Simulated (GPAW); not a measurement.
**Magnetic state of MnB from several starts**

A self-consistent run ends on one state, which hangs on the start. Several orders of MnB are started in GPAW and their energies compared.

Calculated with GPAW 26.7.0; PBE; plane waves with GPAW's PAW setups, scalar-relativistic.

## (1) The structure

It takes space group Pnma (No. 62, orthorhombic). Conventional cell: a = 5.563 Å, b = 2.977 Å, c = 4.147 Å, α = 90.00°, β = 90.00°, γ = 90.00°. Nearest to Mn lie 7 B at 2.19 to 2.25 Å. B has 2 B at 1.80 Å and 7 Mn at 2.19 to 2.25 Å nearest. Farther neighbours are not listed.

Coordinates:

```cif
data_structure
_symmetry_space_group_name_H-M 'Pnma'
_symmetry_Int_Tables_number 62
_cell_length_a 5.5632
_cell_length_b 2.9769
_cell_length_c 4.1472
_cell_angle_alpha 90.000
_cell_angle_beta 90.000
_cell_angle_gamma 90.000
_cell_volume 68.68
loop_
_atom_site_label
_atom_site_type_symbol
_atom_site_symmetry_multiplicity
_atom_site_Wyckoff_symbol
_atom_site_fract_x
_atom_site_fract_y
_atom_site_fract_z
_atom_site_occupancy
Mn1 Mn 4 c 0.17588 0.25000 0.12083 1
B1 B 4 c 0.03410 0.25000 0.61280 1
```

## (2) Order 1, typed as ferro ++++

The parallel start comes first: it fits the smallest cell, keeps the most symmetry and shows whether parallel moments form.

order1.py reads:

```python
import json
import numpy as np
from ase import Atoms
from ase.parallel import paropen, parprint
from gpaw import GPAW

atoms = Atoms(['Mn', 'Mn', 'Mn', 'Mn', 'B', 'B', 'B', 'B'],
    cell=[[5.563182, 0.0, 0.0],
         [0.0, 2.97685, 0.0],
         [0.0, 0.0, 4.147243]],
    scaled_positions=[[0.17588, 0.25, 0.12083],
         [0.32412, 0.75, 0.62083],
         [0.67588, 0.25, 0.37917],
         [0.82412, 0.75, 0.87917],
         [0.0341, 0.25, 0.6128],
         [0.4659, 0.75, 0.1128],
         [0.5341, 0.25, 0.8872],
         [0.9659, 0.75, 0.3872]],
    pbc=True,
    magmoms=[3.5, 3.5, 3.5, 3.5, 0.0, 0.0, 0.0, 0.0])
atoms.calc = GPAW(mode={'name': 'pw', 'ecut': 700},
    xc='PBE',
    kpts={'size': (6, 10, 8), 'gamma': True},
    occupations={'name': 'fermi-dirac', 'width': 0.05},
    convergence={'density': 1e-05, 'energy': 1e-05},
    maxiter=200,
    symmetry={'tolerance': 1e-4},
    txt='order1.txt')
e = atoms.get_potential_energy(force_consistent=True)
res = {'free_energy': e, 'energy_sigma0': atoms.get_potential_energy(), 'fermi_energy': atoms.calc.get_fermi_level()}
res['moments'] = atoms.get_magnetic_moments().tolist()
res['total'] = atoms.get_magnetic_moment()
parprint('site moments (muB):', np.round(res['moments'], 3))
parprint(f"total moment: {res['total']:.3f} muB")
parprint(f'free energy: {e:.6f} eV')
atoms.calc.write('order1.gpw')
with paropen('results.json', 'w') as f:
    json.dump(res, f)
```

Launch:

```sh
$ OMP_NUM_THREADS=1 mpirun -n 4 gpaw python order1.py > order1.log
```

Numbers of over 12 decimals in the logs are rounded to 6 here.

Output:

```text
site moments (muB): [ 1.956  1.956  1.956  1.956 -0.037 -0.037 -0.037 -0.037]
total moment: 7.555 muB
free energy: -69.473463 eV

--- order1.txt ---
Input parameters:
  mode=PW(ecut=700),
  convergence={'density': 1e-05, 'energy': 1e-05},
  kpts=MonkhorstPack(size=(6, 10, 8), gamma=True),
  maxiter=200,
  occupations=Occupations(name='fermi-dirac', width=0.05),
  symmetry=Symmetry(tolerance=0.0001),
  xc=XC(name='PBE')

Diagonalizing LCAO Hamiltonian
Converting LCAO to pw mode
   .-------------.
  /|          Mn |
 * |   MnB       |
 |B|             |
 | |            B|
 | .-----B-Mn----.
 |/ Mn          /
 *-------------*

Atoms  # Å, Bohr magnetons
|   | symbol |        x |        y |        z |    initial magnetic moments |
|---|--------|----------|----------|----------|-----------------------------|
| 0 |     Mn | 0.978452 | 0.744213 | 0.501111 | ( 0.0000,  0.0000,  3.5000) |
| 1 |     Mn | 1.803139 | 2.232638 | 2.574733 | ( 0.0000,  0.0000,  3.5000) |
| 2 |     Mn | 3.760043 | 0.744213 | 1.572510 | ( 0.0000,  0.0000,  3.5000) |
| 3 |     Mn | 4.584730 | 2.232638 | 3.646132 | ( 0.0000,  0.0000,  3.5000) |
| 4 |      B | 0.189705 | 0.744213 | 2.541431 | ( 0.0000,  0.0000,  0.0000) |
| 5 |      B | 2.591886 | 2.232638 | 0.467809 | ( 0.0000,  0.0000,  0.0000) |
| 6 |      B | 2.971296 | 0.744213 | 3.679434 | ( 0.0000,  0.0000,  0.0000) |
| 7 |      B | 5.373477 | 2.232638 | 1.605812 | ( 0.0000,  0.0000,  0.0000) |

Unit cell  # Å
| periodic |        x |        y |        z |  lengths |    angles |
|----------|----------|----------|----------|----------|-----------|
|      yes | 5.563182 | 0.000000 | 0.000000 | 5.563182 | 90.000000 |
|      yes | 0.000000 | 2.976850 | 0.000000 | 2.976850 | 90.000000 |
|      yes | 0.000000 | 0.000000 | 4.147243 | 4.147243 | 90.000000 |

Number of symmetries: 2

BZ-sampling:
  Number of BZ points: 480
  Number of IBZ points: 244

  Monkhorst-Pack size: [6, 10, 8]
  Monkhorst-Pack shift: [0.083333, 0.05, 0.0625]

K-points  # in reciprocal-cell coordinates
|     |                                coordinates |     weight |
|-----|--------------------------------------------|------------|
|   0 | (  0.00000000,   0.00000000,   0.00000000) | 0.00208333 |
|   1 | (  0.00000000,   0.00000000,   0.12500000) | 0.00416667 |
|   2 | (  0.00000000,   0.00000000,   0.25000000) | 0.00416667 |
|   3 | (  0.00000000,   0.00000000,   0.37500000) | 0.00416667 |
|   4 | (  0.00000000,   0.00000000,   0.50000000) | 0.00208333 |
|   5 | (  0.00000000,   0.10000000,  -0.37500000) | 0.00416667 |
|   6 | (  0.00000000,   0.10000000,  -0.25000000) | 0.00416667 |
|   7 | (  0.00000000,   0.10000000,  -0.12500000) | 0.00416667 |
|   8 | (  0.00000000,   0.10000000,   0.00000000) | 0.00416667 |
|   9 | (  0.00000000,   0.10000000,   0.12500000) | 0.00416667 |
| ... |                                            |            |
| 243 | (  0.50000000,   0.50000000,   0.50000000) | 0.00208333 |

Plane wave coefficients: 2916
Cutoff: 700.0 eV

Spin-components: 2 (collinear spins)
Bands:           56
Projectors:      44
Spin-degeneracy: 1
Datatype:        complex128

Parallelization:
  kpt:    4
  domain: 1
  band:   1

Density:
  Valence electrons: 72.0
  Components: 2
  Grid points: [35 20 27]
  Charge: 0.0  # |e|

Potential:
  Grid points: [35 20 27]

species:
  Mn:
    name:    Manganese
    Z:       25.0
    valence: 15
    core:    10
    charge:  0.0  # [|e|]
    compensation charges:
      type: gauss
      rc: 0.38  # [Å]
      lmax: 2
    cutoffs:
      filter: 2.14  # [Å]
      core: 0.86  # [Å]
    projectors
    | kind |    occ | energy [eV] | rcut [Å] |
    |------|--------|-------------|----------|
    |   3s |  2.000 |     -85.859 |    1.275 |
    |   4s |  2.000 |      -5.106 |    1.275 |
    |   3p |  6.000 |     -54.597 |    1.281 |
    |   4p |  0.000 |      -1.371 |    1.281 |
    |   3d |  5.000 |      -6.771 |    1.138 |
    |    d |        |      20.441 |    1.138 |

    Using partial waves for Mn as LCAO basis

  B:
    name:    Boron
    Z:       5.0
    valence: 3
    core:    2
    charge:  0.0  # [|e|]
    compensation charges:
      type: gauss
      rc: 0.20  # [Å]
      lmax: 2
    cutoffs:
      filter: 1.14  # [Å]
      core: 1.38  # [Å]
    projectors
    | kind |    occ | energy [eV] | rcut [Å] |
    |------|--------|-------------|----------|
    |   2s |  2.000 |      -9.443 |    0.635 |
    |   2p |  1.000 |      -3.606 |    0.635 |
    |    s |        |      17.768 |    0.635 |
    |    p |        |      23.605 |    0.635 |
    |    d |        |       0.000 |    0.635 |

    Using partial waves for B as LCAO basis

Reference energy: -128734.310560  # eV

eigensolver:
  PPCG
  Converge bands: occupied
  niter=2

density mixing:
  MSR1-Mixer
  Pratt-step length: 0.05
  Maximum mixing coefficient: 0.75
  Old densities: 10
  SVD Regularization: 0.005
  Good broyden scale: 1.0
  Trust region scale: 1.0
  Backstep threshold: 4.0
  History deletion threshold: 6.0
  Fourier metric: weight=20.0, sigma=0.015

occupation numbers:
  Fermi-Dirac:
    width: 0.0500  # eV

poisson solver:
  ecut: 5600.0  # eV

xc functional:
  name: PBE with 2 nearest neighbor stencil

convergence criteria:
- Maximum integral of absolute [dens]ity change: 1e-05 electrons / valence electron
- Maximum [total energy] change in last 3 cyles: 1e-05 eV / valence electron
- Maximum integral of absolute [eigenst]ate change: 4e-08 eV^2 / valence electron
maximum number of iterations: 200

SCF iterations
|iter     |      energy | eigst |  dens |  magmom |
|---------|-------------|-------|-------|---------|
|iter:   1|       0s |  -69.892599 | +0.60 |       | +14.0306|
|iter:   2|      38s |  -69.305370 | -1.32 | -0.88 | +13.7633|
|iter:   3|      75s |  -69.194286 | -1.09 | -0.93 | +11.0173|
|iter:   4|     113s |  -69.233447 | -1.93 | -1.24 | +10.1257|
|iter:   5|     151s |  -69.436674 | -2.42 | -1.45 |  +8.1382|
|iter:   6|     188s |  -69.700464 | -2.56 | -2.01 |  +7.6765|
|iter:   7|     225s |  -69.449927 | -2.70 | -1.54 |  +7.4799|
|iter:   8|     263s |  -69.456745 | -3.63 | -2.20 |  +7.4391|
|iter:   9|     301s |  -69.457799 | -4.62 | -2.70 |  +7.5276|
|iter:  10|     339s |  -69.457829 | -5.00 | -3.09 |  +7.5395|
|iter:  11|     376s |  -69.457838c| -5.59 | -3.33 |  +7.5530|
|iter:  12|     415s |  -69.457828c| -6.52 | -4.01 |  +7.5541|
|iter:  13|     453s |  -69.457828c| -7.60c| -4.66 |  +7.5547|
|iter:  14|     471s |  -69.457828c| -8.22c| -5.06c|  +7.5547|

Converged in 14 steps
Energy contributions relative to reference atoms: (reference = -128734.310560)

Energy contributions:
  Kinetic:          23.076012
  Coulomb:         -20.103720
  Zero:              0.836437
  External:          0.000000
  Xc:              -73.250922
  Entropy:          -0.031269
  Spinorbit:         0.000000
  ----------------------------
  Free energy:     -69.473463
  Extrapolated:    -69.457828

dipole moment: (-0.000000, -0.000000, -0.000000)  # |e|*Ang

Total magnetic moment: (0.000000, 0.000000, 7.554747)

Local magnetic moments
|        x |        y |         z |
|----------|----------|-----------|
| 0.000000 | 0.000000 |  1.955871 |  # Mn   0
| 0.000000 | 0.000000 |  1.955906 |  # Mn   1
| 0.000000 | 0.000000 |  1.955906 |  # Mn   2
| 0.000000 | 0.000000 |  1.955871 |  # Mn   3
| 0.000000 | 0.000000 | -0.036510 |  # B    4
| 0.000000 | 0.000000 | -0.036510 |  # B    5
| 0.000000 | 0.000000 | -0.036510 |  # B    6
| 0.000000 | 0.000000 | -0.036510 |  # B    7

Fermi level: 10.821
Eigenvalues  # (at kpt = [0.000, 0.000, 0.000])
| band index |      eig [eV] | occ [0-1] |      eig [eV] | occ [0-1] |
|------------|---------------|-----------|---------------|-----------|
|          0 |       -69.359 |     1.000 |       -67.145 |     1.000 |
|        ... |               |           |               |           |
|         28 |         8.351 |     1.000 |         9.816 |     1.000 |
|         29 |         8.543 |     1.000 |         9.982 |     1.000 |
|         30 |         8.569 |     1.000 |        10.339 |     1.000 |
|         31 |         9.127 |     1.000 |        10.609 |     0.986 |
|         32 |         9.151 |     1.000 |        11.007 |     0.023 |
|         33 |         9.190 |     1.000 |        11.012 |     0.021 |
|         34 |         9.292 |     1.000 |        11.131 |     0.002 |
|         35 |         9.646 |     1.000 |        11.194 |     0.001 |
|         36 |         9.826 |     1.000 |        11.560 |     0.000 |
|         37 |         9.840 |     1.000 |        11.999 |     0.000 |
|         38 |        10.341 |     1.000 |        12.055 |     0.000 |
|         39 |        10.992 |     0.032 |        12.758 |     0.000 |
|         40 |        11.026 |     0.016 |        12.778 |     0.000 |
|         41 |        11.097 |     0.004 |        12.928 |     0.000 |
|         42 |        13.463 |     0.000 |        14.616 |     0.000 |
|        ... |               |           |               |           |
|         55 |        23.900 |     0.000 |        24.235 |     0.000 |

No gap
No difference between direct/indirect transitions
```

Wall time 8.9 min (4 MPI ranks of Arm Neoverse V1, shared host); peak memory 2.4 GiB.

Spin moment in the augmentation sphere by atom:

| atom | spin moment in the augmentation sphere (μB) |
| --- | --- |
| Mn1 | 1.96 |
| Mn2 | 1.96 |
| Mn3 | 1.96 |
| Mn4 | 1.96 |
| B5 | -0.04 |
| B6 | -0.04 |
| B7 | -0.04 |
| B8 | -0.04 |

Read from the output:

```yaml
magnetization: 7.555 μB
final_state: ferromagnetic
```

After 14 cycles the largest moment stands at 1.96 μB.

## (3) Run 2 (antiferro +--+)

Reversing part of the moments tests the sign of the couplings between them.

order2.py is the script of step 2 with these lines changed:

```diff
@@ -19,3 +19,3 @@
     pbc=True,
-    magmoms=[3.5, 3.5, 3.5, 3.5, 0.0, 0.0, 0.0, 0.0])
+    magmoms=[3.5, -3.5, -3.5, 3.5, 0.0, 0.0, 0.0, 0.0])
 atoms.calc = GPAW(mode={'name': 'pw', 'ecut': 700},
@@ -27,3 +27,3 @@
     symmetry={'tolerance': 1e-4},
-    txt='order1.txt')
+    txt='order2.txt')
 e = atoms.get_potential_energy(force_consistent=True)
@@ -35,3 +35,3 @@
 parprint(f'free energy: {e:.6f} eV')
-atoms.calc.write('order1.gpw')
+atoms.calc.write('order2.gpw')
 with paropen('results.json', 'w') as f:
```

Launch:

```sh
$ OMP_NUM_THREADS=1 mpirun -n 4 gpaw python order2.py > order2.log
```

Output:

```text
site moments (muB): [ 1.364 -1.364 -1.364  1.364 -0.004  0.004  0.004 -0.004]
total moment: -0.002 muB
free energy: -68.802870 eV

--- order2.txt ---
Input parameters:
  mode=PW(ecut=700),
  convergence={'density': 1e-05, 'energy': 1e-05},
  kpts=MonkhorstPack(size=(6, 10, 8), gamma=True),
  maxiter=200,
  occupations=Occupations(name='fermi-dirac', width=0.05),
  symmetry=Symmetry(tolerance=0.0001),
  xc=XC(name='PBE')

Diagonalizing LCAO Hamiltonian
Converting LCAO to pw mode
   .-------------.
  /|          Mn |
 * |   MnB       |
 |B|             |
 | |            B|
 | .-----B-Mn----.
 |/ Mn          /
 *-------------*

Atoms  # Å, Bohr magnetons
|   | symbol |        x |        y |        z |    initial magnetic moments |
|---|--------|----------|----------|----------|-----------------------------|
| 0 |     Mn | 0.978452 | 0.744213 | 0.501111 | ( 0.0000,  0.0000,  3.5000) |
| 1 |     Mn | 1.803139 | 2.232638 | 2.574733 | ( 0.0000,  0.0000, -3.5000) |
| 2 |     Mn | 3.760043 | 0.744213 | 1.572510 | ( 0.0000,  0.0000, -3.5000) |
| 3 |     Mn | 4.584730 | 2.232638 | 3.646132 | ( 0.0000,  0.0000,  3.5000) |
| 4 |      B | 0.189705 | 0.744213 | 2.541431 | ( 0.0000,  0.0000,  0.0000) |
| 5 |      B | 2.591886 | 2.232638 | 0.467809 | ( 0.0000,  0.0000,  0.0000) |
| 6 |      B | 2.971296 | 0.744213 | 3.679434 | ( 0.0000,  0.0000,  0.0000) |
| 7 |      B | 5.373477 | 2.232638 | 1.605812 | ( 0.0000,  0.0000,  0.0000) |

Unit cell  # Å
| periodic |        x |        y |        z |  lengths |    angles |
|----------|----------|----------|----------|----------|-----------|
|      yes | 5.563182 | 0.000000 | 0.000000 | 5.563182 | 90.000000 |
|      yes | 0.000000 | 2.976850 | 0.000000 | 2.976850 | 90.000000 |
|      yes | 0.000000 | 0.000000 | 4.147243 | 4.147243 | 90.000000 |

Number of symmetries: 2

BZ-sampling:
  Number of BZ points: 480
  Number of IBZ points: 244

  Monkhorst-Pack size: [6, 10, 8]
  Monkhorst-Pack shift: [0.083333, 0.05, 0.0625]

Plane wave coefficients: 2916
Cutoff: 700.0 eV

Spin-components: 2 (collinear spins)
Bands:           48
Projectors:      44
Spin-degeneracy: 1
Datatype:        complex128

Parallelization:
  kpt:    4
  domain: 1
  band:   1

Density:
  Valence electrons: 72.0
  Components: 2
  Grid points: [35 20 27]
  Charge: 0.0  # |e|

Potential:
  Grid points: [35 20 27]

[... setups left out ...]
Reference energy: -128734.310560  # eV

eigensolver:
  PPCG
  Converge bands: occupied
  niter=2

density mixing:
  MSR1-Mixer
  Pratt-step length: 0.05
  Maximum mixing coefficient: 0.75
  Old densities: 10
  SVD Regularization: 0.005
  Good broyden scale: 1.0
  Trust region scale: 1.0
  Backstep threshold: 4.0
  History deletion threshold: 6.0
  Fourier metric: weight=20.0, sigma=0.015

occupation numbers:
  Fermi-Dirac:
    width: 0.0500  # eV

poisson solver:
  ecut: 5600.0  # eV

xc functional:
  name: PBE with 2 nearest neighbor stencil

convergence criteria:
- Maximum integral of absolute [dens]ity change: 1e-05 electrons / valence electron
- Maximum [total energy] change in last 3 cyles: 1e-05 eV / valence electron
- Maximum integral of absolute [eigenst]ate change: 4e-08 eV^2 / valence electron
maximum number of iterations: 200

SCF iterations
|iter     |      energy | eigst |  dens |  magmom |
|---------|-------------|-------|-------|---------|
|iter:   1|       0s |  -69.404849 | +0.64 |       |  +0.0000|
|iter:   2|      32s |  -68.600183 | -1.12 | -0.93 |  +0.0000|
|iter:   3|      63s |  -67.970961 | -0.67 | -0.98 |  +0.0000|
|iter:   4|      94s |  -68.352953 | -1.67 | -1.35 |  -0.0000|
|iter:   5|     125s |  -68.653355 | -1.88 | -1.47 |  +0.0012|
|iter:   6|     156s |  -69.518464 | -1.68 | -1.81 |  -0.0234|
|iter:   7|     188s |  -68.746918 | -1.79 | -1.25 |  +0.0004|
|iter:   8|     219s |  -68.765912 | -2.66 | -1.89 |  -0.0019|
|iter:   9|     249s |  -68.772577 | -3.42 | -2.37 |  -0.0029|
|iter:  10|     281s |  -68.772985 | -3.78 | -2.75 |  -0.0037|
|iter:  11|     312s |  -68.773306 | -4.37 | -2.96 |  -0.0037|
|iter:  12|     343s |  -68.773464c| -4.81 | -3.39 |  -0.0036|
|iter:  13|     374s |  -68.773481c| -5.63 | -3.94 |  -0.0033|
|iter:  14|     405s |  -68.773480c| -6.45 | -4.25 |  -0.0029|
|iter:  15|     437s |  -68.773477c| -6.88 | -4.53 |  -0.0025|
|iter:  16|     465s |  -68.773476c| -7.65c| -4.95 |  -0.0022|
|iter:  17|     488s |  -68.773476c| -7.67c| -5.08c|  -0.0018|

Converged in 17 steps
Energy contributions relative to reference atoms: (reference = -128734.310560)

Energy contributions:
  Kinetic:          12.435540
  Coulomb:         -11.856647
  Zero:              0.863018
  External:          0.000000
  Xc:              -70.185993
  Entropy:          -0.058789
  Spinorbit:         0.000000
  ----------------------------
  Free energy:     -68.802870
  Extrapolated:    -68.773476

dipole moment: (-0.000000, -0.000000, -0.000000)  # |e|*Ang

Total magnetic moment: (0.000000, 0.000000, -0.001803)

Local magnetic moments
|        x |        y |         z |
|----------|----------|-----------|
| 0.000000 | 0.000000 |  1.363534 |  # Mn   0
| 0.000000 | 0.000000 | -1.364483 |  # Mn   1
| 0.000000 | 0.000000 | -1.364483 |  # Mn   2
| 0.000000 | 0.000000 |  1.363534 |  # Mn   3
| 0.000000 | 0.000000 | -0.003687 |  # B    4
| 0.000000 | 0.000000 |  0.003708 |  # B    5
| 0.000000 | 0.000000 |  0.003708 |  # B    6
| 0.000000 | 0.000000 | -0.003687 |  # B    7

Fermi level: 10.897
Eigenvalues  # (at kpt = [0.000, 0.000, 0.000])
| band index |      eig [eV] | occ [0-1] |      eig [eV] | occ [0-1] |
|------------|---------------|-----------|---------------|-----------|
|          0 |       -69.151 |     1.000 |       -69.151 |     1.000 |
|        ... |               |           |               |           |
|         29 |         9.086 |     1.000 |         9.086 |     1.000 |
|         30 |         9.124 |     1.000 |         9.123 |     1.000 |
|         31 |         9.755 |     1.000 |         9.754 |     1.000 |
|         32 |         9.867 |     1.000 |         9.866 |     1.000 |
|         33 |         9.958 |     1.000 |         9.958 |     1.000 |
|         34 |        10.226 |     1.000 |        10.225 |     1.000 |
|         35 |        10.280 |     1.000 |        10.280 |     1.000 |
|         36 |        10.621 |     0.996 |        10.621 |     0.996 |
|         37 |        11.069 |     0.032 |        11.068 |     0.032 |
|         38 |        11.069 |     0.031 |        11.068 |     0.032 |
|         39 |        11.890 |     0.000 |        11.890 |     0.000 |
|         40 |        11.945 |     0.000 |        11.944 |     0.000 |
|         41 |        11.953 |     0.000 |        11.953 |     0.000 |
|         42 |        14.008 |     0.000 |        14.008 |     0.000 |
|         43 |        14.437 |     0.000 |        14.437 |     0.000 |
|         44 |        14.589 |     0.000 |        14.589 |     0.000 |
|        ... |               |           |               |           |
|         47 |        16.685 |     0.000 |        16.685 |     0.000 |

No gap
No difference between direct/indirect transitions
```

The job ended after 9.1 min (4 MPI ranks; peak memory 2.2 GiB).

Spin moment in the augmentation sphere by atom:

| atom | spin moment in the augmentation sphere (μB) |
| --- | --- |
| Mn1 | 1.36 |
| Mn2 | -1.36 |
| Mn3 | -1.36 |
| Mn4 | 1.36 |
| B5 | 0.00 |
| B6 | 0.00 |
| B7 | 0.00 |
| B8 | 0.00 |

Read from the output:

| Property | Result |
| --- | --- |
| magnetization | 0 μB |
| final state | antiferromagnetic |

It lies 168 meV a seeded atom over the first start, and its largest moment is 1.36 μB against 1.96 μB.

[end of part 1 of 2]

[Logs and program files are shortened in this print: banners, set-up blocks, solver, clock and traceback lines can be left out without a mark of their own.]

[Logs are printed without paths, hosts, clocks, repeated set-up lines and the standing remarks that a program may print on its own settings, such as how far it seeks lower states.]

[Hosts, paths, dates, database ids (printed as entryN), source tags and the programs' standing remarks are cut or masked in the printed files.]

[Where a cell is said to come from a database of computed structures, the database is the Materials Project.]
